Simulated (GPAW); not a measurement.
# Bands by layer and vacuum level of monolayer H-WTe2, part 2 of 2

Aim: the bands that angle-resolved photoemission would see on monolayer H-WTe2, and the vacuum level. Spin–orbit coupling is left out of the bands unless a step names it.

GPAW 26.7.0; DFT, PBEsol, PAW datasets of GPAW, plane waves, scalar-relativistic.

So far, gap on the k-mesh (eV): step 2 (the crystal that the slab is cut from) 0.942.

## 5. Constant-energy maps

Analysers record intensity over the zone at fixed energy, so the same weights are taken on a square grid of wave vectors.

run.py reads:

```python
import json
import numpy as np
from ase import Atoms
from ase.parallel import paropen
from gpaw import GPAW, PW, FermiDirac, Mixer, MixerDif, setup_paths

setup_paths.insert(0, '.')
atoms = Atoms(['Te', 'W', 'Te'],
              cell=[[3.479318, -0.0, 0.0], [-1.739659, 3.013178, 0.0], [0.0, 0.0, 18.587538]],
              scaled_positions=[[0.666667, 0.333333, 0.597547], [0.333333, 0.666667, 0.5], [0.666667, 0.333333, 0.402453]],
              pbc=(True, True, True))
params = dict(mode=PW(420),
              xc='PBEsol',
              kpts={'size': (12, 12, 1), 'gamma': True},
              occupations=FermiDirac(0.02),
              nbands=-8,
              maxiter=200,
              txt='gs.txt',
              mixer=Mixer(0.05, 8, 80))
atoms.calc = calc = GPAW(**params)
atoms.get_potential_energy()
ef = calc.get_fermi_level()
nk, ns = len(calc.get_ibz_k_points()), calc.get_number_of_spins()
out = dict(free=atoms.get_potential_energy(force_consistent=True), ef=ef, nel=calc.get_number_of_electrons(), cell=atoms.cell[:], frac=atoms.get_scaled_positions(wrap=False),
           eig=[[calc.get_eigenvalues(k, s) for k in range(nk)] for s in range(ns)], forces=atoms.get_forces(apply_constraint=False))
out['v'] = calc.get_electrostatic_potential().mean(axis=(0, 1))
kpts = [[0.300613, -0.255993, 0.0], [0.358895, -0.285135, 0.0], [0.417178, -0.314276, 0.0], [0.47546, -0.343417, 0.0], ..., [0.0, 0.0, 0.0]]  # list cut here
bands = calc.fixed_density(kpts=kpts, symmetry='off', txt='bands.txt', convergence={'bands': -2})
out['band_e'] = [[bands.get_eigenvalues(k, s) for k in range(len(kpts))] for s in range(ns)]
bands.write('bands.gpw', mode='all')
with paropen('out.json', 'w') as f:
    json.dump(out, f, default=lambda a: a.tolist())
```

Started as:

```bash
$ gpaw-setup -f PBEsol Te > setup.log
$ gpaw-setup -f PBEsol W > setup.log
$ OMP_NUM_THREADS=1 mpirun -n 4 gpaw python run.py > run.log
```

Wall time 2.4 min (4 MPI ranks of Arm Neoverse V1, shared host); 9.7 min of CPU time.

A(k, E = -0.30 eV), top over kx and ky. Zero: valence-band maximum; centre [0, 0, 0]; axes [1, 0, 0], [0, 1, 0].

Ten even steps from '0' (0.015 eV⁻¹) to '9' (0.974 eV⁻¹):
```
0001564821110111284651000
0001710045333335400171000
0001700019555559100071000
0001710037333337300171000
0001642741111111472461000
0002585210000000125852000
0013531100000000011353100
0125421000000000001245210
1135310000000000000135311
2574200000000000000024752
7374100000000000000014737
0014100000000000000014100
0005100000000000000015000
0014100000000000000014100
7374100000000000000014737
2574200000000000000024752
1135310000000000000135311
0125421000000000001245210
0013531100000000011353100
0002585210000000125852000
0001642741111111472461000
0001710037333337300171000
0001700019555559100071000
0001710045333335400171000
0001564821110111284651000
```
Columns: kx (Å⁻¹) from -1.26 to 1.26; rows upwards: ky (Å⁻¹) from -1.26 to 1.26.

A(k, E = -0.80 eV), top over kx and ky. Zero: valence-band maximum; centre [0, 0, 0]; axes [1, 0, 0], [0, 1, 0].

Ten even steps from '0' (0.01 eV⁻¹) to '9' (1.70 eV⁻¹):
```
4000000000000000000000004
1000000000000000000000001
1000000000000000000000001
1000000000000000000000001
5000000000000000000000005
3000000000000000000000003
1000000000014100000000001
0000000000140410000000000
0000000011455541100000000
0000001215852585121000000
0000000313485843130000000
0000000252477742520000000
0000000279878789720000000
0000000252477742520000000
0000000313485843130000000
0000001215852585121000000
0000000011455541100000000
0000000000140410000000000
1000000000014100000000001
3000000000000000000000003
5000000000000000000000005
1000000000000000000000001
1000000000000000000000001
1000000000000000000000001
4000000000000000000000004
```
Columns: kx (Å⁻¹) from -1.26 to 1.26; rows upwards: ky (Å⁻¹) from -1.26 to 1.26.

Levels are drawn here with a half width of 0.05 eV, so heights of A(k,E) don't compare between steps with other widths.

In the map at -0.30 eV the intensity peaks 1.10 Å⁻¹ from the map's centre (the map runs past the first zone), and 28 % of the points pass 30 % of that peak; the grid step of 0.11 Å⁻¹ is coarse against sharp contours.

## 6. Other settings: mixer = [0.2, 10, 100]

This step: DFT, PBEsol, PAW datasets of GPAW, plane waves, scalar-relativistic; changed: mixer = [0.2, 10, 100] (GPAW 26.7.0).

Some settings are changed to see whether the read-outs move.

Edit run.py of step 5 so:

```diff
@@ -18,3 +18,3 @@
               txt='gs.txt',
-              mixer=Mixer(0.05, 8, 80))
+              mixer=Mixer(0.2, 10, 100))
 atoms.calc = calc = GPAW(**params)
@@ -26,6 +26,5 @@
 out['v'] = calc.get_electrostatic_potential().mean(axis=(0, 1))
-kpts = [[0.300613, -0.255993, 0.0], [0.358895, -0.285135, 0.0], [0.417178, -0.314276, 0.0], [0.47546, -0.343417, 0.0], ..., [0.0, 0.0, 0.0]]  # list cut here
-bands = calc.fixed_density(kpts=kpts, symmetry='off', txt='bands.txt', convergence={'bands': -2})
-out['band_e'] = [[bands.get_eigenvalues(k, s) for k in range(len(kpts))] for s in range(ns)]
-bands.write('bands.gpw', mode='all')
+dos = calc.dos(shift_fermi_level=False)
+e = ef + np.arange(-30, 12, 0.05)
+out['e'], out['dos'] = e - ef, dos.raw_dos(e, width=0.12)
 with paropen('out.json', 'w') as f:
```

The job ended after 41 s (4 MPI ranks; 2.7 min of CPU time).

Numbers from this step:

```yaml
fermi_energy: 0.9713 eV
```

The DOS has structure finer than the step of the table below, so its rows give means over 1 eV, whole bins alone (the curve runs from -14.5 to 4.73 eV). Peaks (eV: height): -4.9: 3.69, -3.7: 3.85, -2.5: 3.48, -1.7: 4.51, -0.5: 3.60, 2.1: 5.95, 3.9: 4.03.

DOS against E, zero at the valence-band maximum; means over each step:

E (eV), DOS (states/eV/cell) and a bar:
```
      -13       0.38 ###
      -12       1.01 ########
      -11       2.33 ###################
      -10       0.28 ##
       -9       0.00 
       -8       0.00 
       -7       0.00 
       -6       0.63 #####
       -5       2.15 #################
       -4       2.11 #################
       -3       2.32 ###################
       -2       2.93 ########################
       -1       2.91 #######################
        0       0.94 ########
        1       0.48 ####
        2       3.72 ##############################
        3       1.93 ################
        4       2.68 ######################
```

The two runs compared:

```csv
quantity,this run,base run,difference
"ionisation potential, upper face (eV)",4.7583,4.7584,-1.0e-4
upper vacuum level less the lowest empty level (Kohn–Sham affinity) (eV),3.5063,3.5064,-1.0e-4
gap on the k-mesh (eV),1.2520,1.2520,-7.9e-6
```

The ionisation potential, upper vacuum level less the lowest empty level (Kohn–Sham affinity) and gap on the k-mesh move by 0.00 eV at most against the base run, and the converged energy is the same to the last digits.

## 7. Results

- ionisation potential: 4.76 eV
- electron affinity (Kohn–Sham): 3.51 eV

What this shows: The valence top of monolayer H-WTe2 lies 4.76 eV below the vacuum and the lowest empty level 3.51 eV. The gap on the path is direct at K. The scalar-relativistic gap is 0.31 eV wider than in the crystal as given, the usual direction, since the bands that disperse along the stacking narrow in few sheets; relaxation of the sheet may add to it. The structure comes from a computed Materials Project entry, not from a measurement. This polytype is metastable: WTe2 sheets take the distorted T′ form. Spin–orbit coupling is left out, which matters for the heavy atoms here. The affinity uses the Kohn–Sham gap, which is too small, so the true affinity is lower and the true ionisation potential usually higher.

[Logs are printed without paths, hosts, clocks, repeated set-up lines and the standing remarks that a program may print on its own settings, such as how far it seeks lower states.]

[Hosts, paths, dates, database ids (printed as entryN), source tags and the programs' standing remarks are cut or masked in the printed files.]

[Maps of the electrostatic potential energy from the unnamed code leave out the sawtooth potential of an applied field or a dipole correction, so their vacuum need not be flat; work functions include it.]
